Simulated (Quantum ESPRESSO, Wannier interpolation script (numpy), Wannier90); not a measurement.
# Ni: Hall response at cheaper and tighter settings, part 2 of 3

Cheaper and tighter settings are run for Ni. Which results move, and what do they cost?

Quantum ESPRESSO and Wannier90; PBE, plane waves, spinors with spin–orbit coupling; Wannier interpolation.

So far. Step 7 (The state with spin–orbit coupling, Quantum ESPRESSO): Against the run before, the free energy moves by -343 meV an atom.

### Step 8. Wannier90

Level of this step: PBE plane-wave DFT on spinors with spin-orbit coupling, PseudoDojo norm-conserving fully relativistic potentials; Wannier functions (Wannier90).

Wannier90 is run for this member, with no localisation steps.

The input, w.win:

```
num_wann = 18
num_bands = 38
exclude_bands = 1-8
dis_win_max = 59.91
dis_froz_max = 21.5
dis_num_iter = 40
dis_conv_tol = 1e-7
dis_mix_ratio = 0.8
num_iter = 0
conv_tol = 1e-6
conv_window = 4
num_print_cycles = 50
guiding_centres = true
spinors = true
spn_formatted = true
write_u_matrices = true
begin projections
f=0.000000,0.000000,0.000000:s;p;d
end projections
begin unit_cell_cart
ang
 0.00000000 1.76193500 1.76193500
 1.76193500 0.00000000 1.76193500
 1.76193500 1.76193500 0.00000000
end unit_cell_cart
begin atoms_frac
Ni 0.00000000 0.00000000 0.00000000
end atoms_frac
mp_grid = 7 7 7
begin kpoints
 0.0000000000 0.0000000000 0.0000000000
 0.0000000000 0.0000000000 0.1428571429
 0.0000000000 0.0000000000 0.2857142857
 ... (the rest of the uniform mesh)
end kpoints
```

Launch:

```bash
OMP_NUM_THREADS=1 mpirun -n 4 wannier90.x w > wannier90.out
```

Output:

```text
[excerpt: banners, tables of k-points and intermediate centres left out]
                                    SYSTEM
                                    ------
                              Lattice Vectors (Ang)
                    a_1     0.000000   1.761935   1.761935
                    a_2     1.761935   0.000000   1.761935
                    a_3     1.761935   1.761935   0.000000
                   Unit Cell Volume:      10.93955  (Ang^3)
                        Reciprocal-Space Vectors (Ang^-1)
                    b_1    -1.783035   1.783035   1.783035
[...]
 All done: wannier90 exiting
```

Hardware: 4 MPI ranks of Arm Neoverse V2, shared host.

Wannier90's subspace iteration was stopped at its cap, which is common practice; the check of the interpolation is the first test of the model.

This step gave:

```yaml
gauge_invariant_spread: 10.50 Å²
diagonal_spread: 3.87e-5 Å²
off_diagonal_spread: 9.609 Å²
total_spread: 20.11 Å²
```

Interpolated by postw90 (geninterp) along a path through the zone, the model misses the run's bands near the Fermi energy by 18 meV r.m.s. (181 meV at most).

### Step 9. Interpolation on dense meshes

The same sums are made on Wannier90's model.

The input, berry.in:

```
seed = w
model = wannier90
reduce_mesh = true
fermi_energy = 18.50481
temperature = 300
threads = 4
electrons = 10
moments = 0.000 0.000 0.764
meshes = 49 49 49  105 105 105  154 154 154
outer_window = 9.16 59.91
frozen_window = 9.16 21.5
broadening = 0.05
plane = -0.0 -0.5 -0.5  0 1 0  0 0 1
plane_points = 61
node_window = 0.2
node_mesh = 14
```

Launch:

```bash
python berry.py berry.in
```

Output:

```text
Wannier interpolation of Berry-phase quantities

 bands 38, functions 18, k-points 343 (7 7 7), neighbours 8
 states in the outer window: 22 to 36; frozen: 10 to 12
 subspace: Omega_I = 10.5010 A^2 [...]; least singular value of the projections 2.44e-01; [...]; share on the trial orbitals 0.9726
 total spread 20.1104 A^2
   n      centre (A)                     spread (A^2)
   1    0.0000    0.0000    0.0000     1.8464
   2    0.0000    0.0000    0.0000     1.8569
   3    0.0000    0.0000    0.0000     1.9029
   4    0.0000    0.0000    0.0000     1.9151
   5    0.0000    0.0000    0.0000     1.9029
   6    0.0000    0.0000    0.0000     1.9151
[...]
sums are averaged over 16 operations of the point group (8 with time reversal)
 Fermi level of the model for 10 electrons at 300 K: 18.5202 eV (+15 meV from the typed one)
 model ready after 8 s

 anomalous Hall conductivity at the Fermi level (S/cm)
   mesh            T = 0: yz          zx          xy    |  T: yz          zx          xy       seconds   points summed
   49   49   49          0.0         0.0      2496.3  |         0.0         0.0      2162.3      14.4    117649
  105  105  105          0.0         0.0      2386.3  |         0.0         0.0      2248.6      11.9     98784
  154  154  154          0.0         0.0      2436.7  |         0.0         0.0      2234.3      33.5    286062
 mesh 49 49 49: spin Hall z:xy x:yz y:zx    1263.5    2206.8    2064.4; orbital     959.5    1097.5    1082.2; Nernst   0.000   0.000   1.327
 mesh 105 105 105: spin Hall z:xy x:yz y:zx    1289.1    2201.8    2062.4; orbital     978.7    1105.6    1074.9; Nernst   0.000   0.000   2.274
 mesh 154 154 154: spin Hall z:xy x:yz y:zx    1274.0    2204.2    2065.6; orbital     975.2    1103.5    1067.0; Nernst   0.000   0.000   1.756
 largest part removed by the averaging on the shifted mesh 49 49 49 (noise of model and mesh): ahc 22, shc 29, ohc 67

 at the Fermi level, T = 300 K: states below 10.000, density of states 1.658 /eV a cell
 anomalous Nernst conductivity yz zx xy (A/(m K)):     0.000     0.000     1.756
 plasma energies xx yy zz (eV):    6.665    6.665    6.640
 spin moment of the model (muB):    0.000    0.000    0.668
 orbital moment about the atoms (muB):   0.0000   0.0000   0.0574
 spin Hall conductivity ((hbar/e) S/cm); rows current, columns field
   x         0.0        0.0        0.0
             0.0        0.0     2204.2
             0.0    -2065.6        0.0
   y         0.0        0.0    -2204.2
             0.0        0.0        0.0
          2065.6        0.0        0.0
   z         0.0     1274.0        0.0
         -1274.0        0.0        0.0
             0.0        0.0        0.0
 orbital (atom-centred) Hall conductivity ((hbar/e) S/cm); rows current, columns field
   x         0.0        0.0        0.0
             0.0        0.0     1103.5
             0.0    -1067.0        0.0
   y         0.0        0.0    -1103.5
             0.0        0.0        0.0
          1067.0        0.0        0.0
   z         0.0      975.2        0.0
          -975.2        0.0        0.0
             0.0        0.0        0.0
[...]
curvature map on 61 x 61 points: largest |Omega| x y z (A^2)      781.2      500.0      500.4

 touching points of neighbouring bands within 0.2 eV: 30 found (6 s; the search isn't exhaustive)
    k (fractional)              lower band  E-EF (eV)  Chern number
  -0.1022  -0.1022   0.2645       11      -0.030 line or unresolved
   0.4657   0.4671  -0.0672        8       0.029 line or unresolved
   0.1022   0.1022  -0.2645       11      -0.030 line or unresolved
  -0.3569  -0.3569   0.0000       11      -0.059       -1
   0.3569   0.3569   0.0000       11      -0.059       +1
  -0.3667  -0.3667  -0.2645       11      -0.030 line or unresolved
   0.3667   0.3667   0.2645       11      -0.030 line or unresolved
  -0.1022  -0.3667   0.0000       11      -0.030 line or unresolved
  -0.3667  -0.1022   0.0000       11      -0.030 line or unresolved
   0.1022   0.3667   0.0000       11      -0.030 line or unresolved
   0.3667   0.1022   0.0000       11      -0.030 line or unresolved
   0.3727   0.3727   0.0000       10      -0.031       -2
   0.4633  -0.4698  -0.0065        8       0.029 line or unresolved
  -0.4698   0.4633  -0.0065        8       0.029 line or unresolved
  -0.3621  -0.0492  -0.4113        9      -0.123 line or unresolved
  -0.0492  -0.3621  -0.4113        9      -0.123 line or unresolved
  -0.0486   0.4514  -0.5000        8       0.014       -1
   0.4514  -0.0486  -0.5000        8       0.014       -1
  -0.4514   0.0486  -0.5000        8       0.014       +1
   0.0486  -0.4514  -0.5000        8       0.014       +1
  -0.3727  -0.3727   0.0000       10      -0.031       +2
   0.4701  -0.4632   0.0069        8       0.029 line or unresolved
  -0.4632   0.4701   0.0069        8       0.029 line or unresolved
  -0.3947  -0.0339  -0.3824        9      -0.115       -1
  -0.0339  -0.3947  -0.3824        9      -0.115       -1
  -0.0534   0.3584   0.3050        9      -0.145 line or unresolved
   0.3584  -0.0534   0.3050        9      -0.145 line or unresolved
  -0.4586  -0.4775   0.0639        8       0.030 line or unresolved
  -0.3800  -0.0049  -0.3849        8      -0.077 line or unresolved
  -0.0049  -0.3800  -0.3849        8      -0.077 line or unresolved

 done after 76 s
```

Wall time 76 s (4 threads); peak memory 0.39 GiB; 4.6 min of CPU time.

The model follows the run's bands within 1.5 eV of the Fermi energy to 18 meV r.m.s. and 181 meV at worst, inside the 50 and 400 meV that were set as limits.

On the meshes from coarse to fine the Hall conductivity along the spin axis at 300 K reads 2162, 2249 and 2234 S/cm. The last step changes it by under 1 %, so at the Fermi energy the sum has settled for this model.

On the meshes from coarse to fine the spin Hall component z:xy at 300 K reads 1264, 1289 and 1274 (hbar/e) S/cm. The last step changes it by about 1 %, so at the Fermi energy the sum has settled for this model.

### Step 10. The state with spin–orbit coupling, Quantum ESPRESSO

The chain is run anew with the cutoff, the self-consistent mesh, the Wannier mesh and the top of the frozen window raised together, so their effects aren't told apart.

Starting order: parallel moments, majority spin along (0.00, 0.00, 1.00).

The input, scf.in:

```
&control
  calculation = 'scf', prefix = 'w', outdir = './tmp', pseudo_dir = './pseudo'
/
&system
  ibrav = 0, nat = 1, ntyp = 1
  ecutwfc = 98
  occupations = 'smearing', smearing = 'fd', degauss = 0.003675
  nbnd = 29
  noncolin = .true., lspinorb = .true.
  starting_magnetization(1) = 0.067, angle1(1) = 0.0000, angle2(1) = 0.0000
/
&electrons
  conv_thr = 1e-09, mixing_beta = 0.4, mixing_mode = 'plain', electron_maxstep = 100
/
CELL_PARAMETERS angstrom
 0.00000000 1.76193500 1.76193500
 1.76193500 0.00000000 1.76193500
 1.76193500 1.76193500 0.00000000
ATOMIC_SPECIES
 Ni 1.0 Ni.upf
ATOMIC_POSITIONS crystal
 Ni 0.00000000 0.00000000 0.00000000
K_POINTS automatic
 13 13 13 0 0 0
```

Launch:

```bash
OMP_NUM_THREADS=1 mpirun -n 4 pw.x -nk 4 -in scf.in > scf.out
```

Output:

```text
[excerpt: banner, timings and solver notes left out]
[banner, memory and clock lines left out]
     bravais-lattice index     =            0
     lattice parameter (alat)  =       4.7087  a.u.
     unit-cell volume          =      73.8238 (a.u.)^3
     number of atoms/cell      =            1
     number of atomic types    =            1
     number of electrons       =        18.00
[...]
xc contribution           =     -42.83993058 Ry
     ewald contribution        =    -223.07584162 Ry
     total magnetization       =     0.00     0.00     0.63 Bohr mag/cell
     absolute magnetization    =     0.73 Bohr mag/cell
     convergence has been achieved in   9 iterations
     XML data file, charge density, pseudopotentials, collected wavefunctions
                                        0.00s GPU  (    1705 calls)
                                        0.00s GPU  (    1705 calls)
[key lines of the parts left out:]
!    total energy              =    -335.53669698 Ry
the Fermi energy is    18.4938 ev
```

It took 44 s on 4 MPI ranks; 2.9 min of CPU time.

Numbers from this step:

- Fermi energy: 18.49 eV
- magnetization: 0, 0, 0.63 μB
- absolute magnetization: 0.73 μB

The run ends ferromagnetic, in the typed pattern.

Against the run before, the free energy moves by -38 meV an atom.

### Step 11. Wannier90

Wannier90 is run for this member, with no localisation steps.

w.win, as its differences from that of step 8:

```diff
@@ -3,4 +3,4 @@
 exclude_bands = 1-8
-dis_win_max = 59.91
-dis_froz_max = 21.5
+dis_win_max = 59.89
+dis_froz_max = 22.49
 dis_num_iter = 40
@@ -28,7 +28,7 @@
 end atoms_frac
-mp_grid = 7 7 7
+mp_grid = 8 8 8
 begin kpoints
  0.0000000000 0.0000000000 0.0000000000
- 0.0000000000 0.0000000000 0.1428571429
- 0.0000000000 0.0000000000 0.2857142857
+ 0.0000000000 0.0000000000 0.1250000000
+ 0.0000000000 0.0000000000 0.2500000000
  ... (the rest of the uniform mesh)
```

Launch:

```bash
OMP_NUM_THREADS=1 mpirun -n 4 wannier90.x w > wannier90.out
```

Output:

```text
[excerpt: banners, tables of k-points and intermediate centres left out]
                                    SYSTEM
                                    ------
                              Lattice Vectors (Ang)
                    a_1     0.000000   1.761935   1.761935
                    a_2     1.761935   0.000000   1.761935
                    a_3     1.761935   1.761935   0.000000
                   Unit Cell Volume:      10.93955  (Ang^3)
                        Reciprocal-Space Vectors (Ang^-1)
                    b_1    -1.783035   1.783035   1.783035
[...]
 All done: wannier90 exiting
```

Wannier90's subspace iteration was stopped at its cap, which is common practice; the check of the interpolation is the first test of the model.

Numbers from this step:

```
gauge-invariant spread : 10.67 Å²
diagonal spread        : 1.53e-4 Å²
off-diagonal spread    : 9.631 Å²
total spread           : 20.30 Å²
```

Interpolated by postw90 (geninterp) along a path through the zone, the model misses the run's bands near the Fermi energy by 7.9 meV r.m.s. (58 meV at most).

(Part 2 of 3 ends here.)

[Logs and program files are shortened in this print: banners, set-up blocks, solver, clock and traceback lines can be left out without a mark of their own.]

[Logs are printed without paths, hosts, clocks, repeated set-up lines and the standing remarks that a program may print on its own settings, such as how far it seeks lower states.]

[Hosts, paths, dates, database ids (printed as entryN), source tags and the programs' standing remarks are cut or masked in the printed files.]

[Where a cell is said to come from a database of computed structures, the database is the Materials Project.]

[Lattice constants of own cells that a recipe calls measured were typed without a cited source.]

[This study's Quantum ESPRESSO runs used version 7.5.]
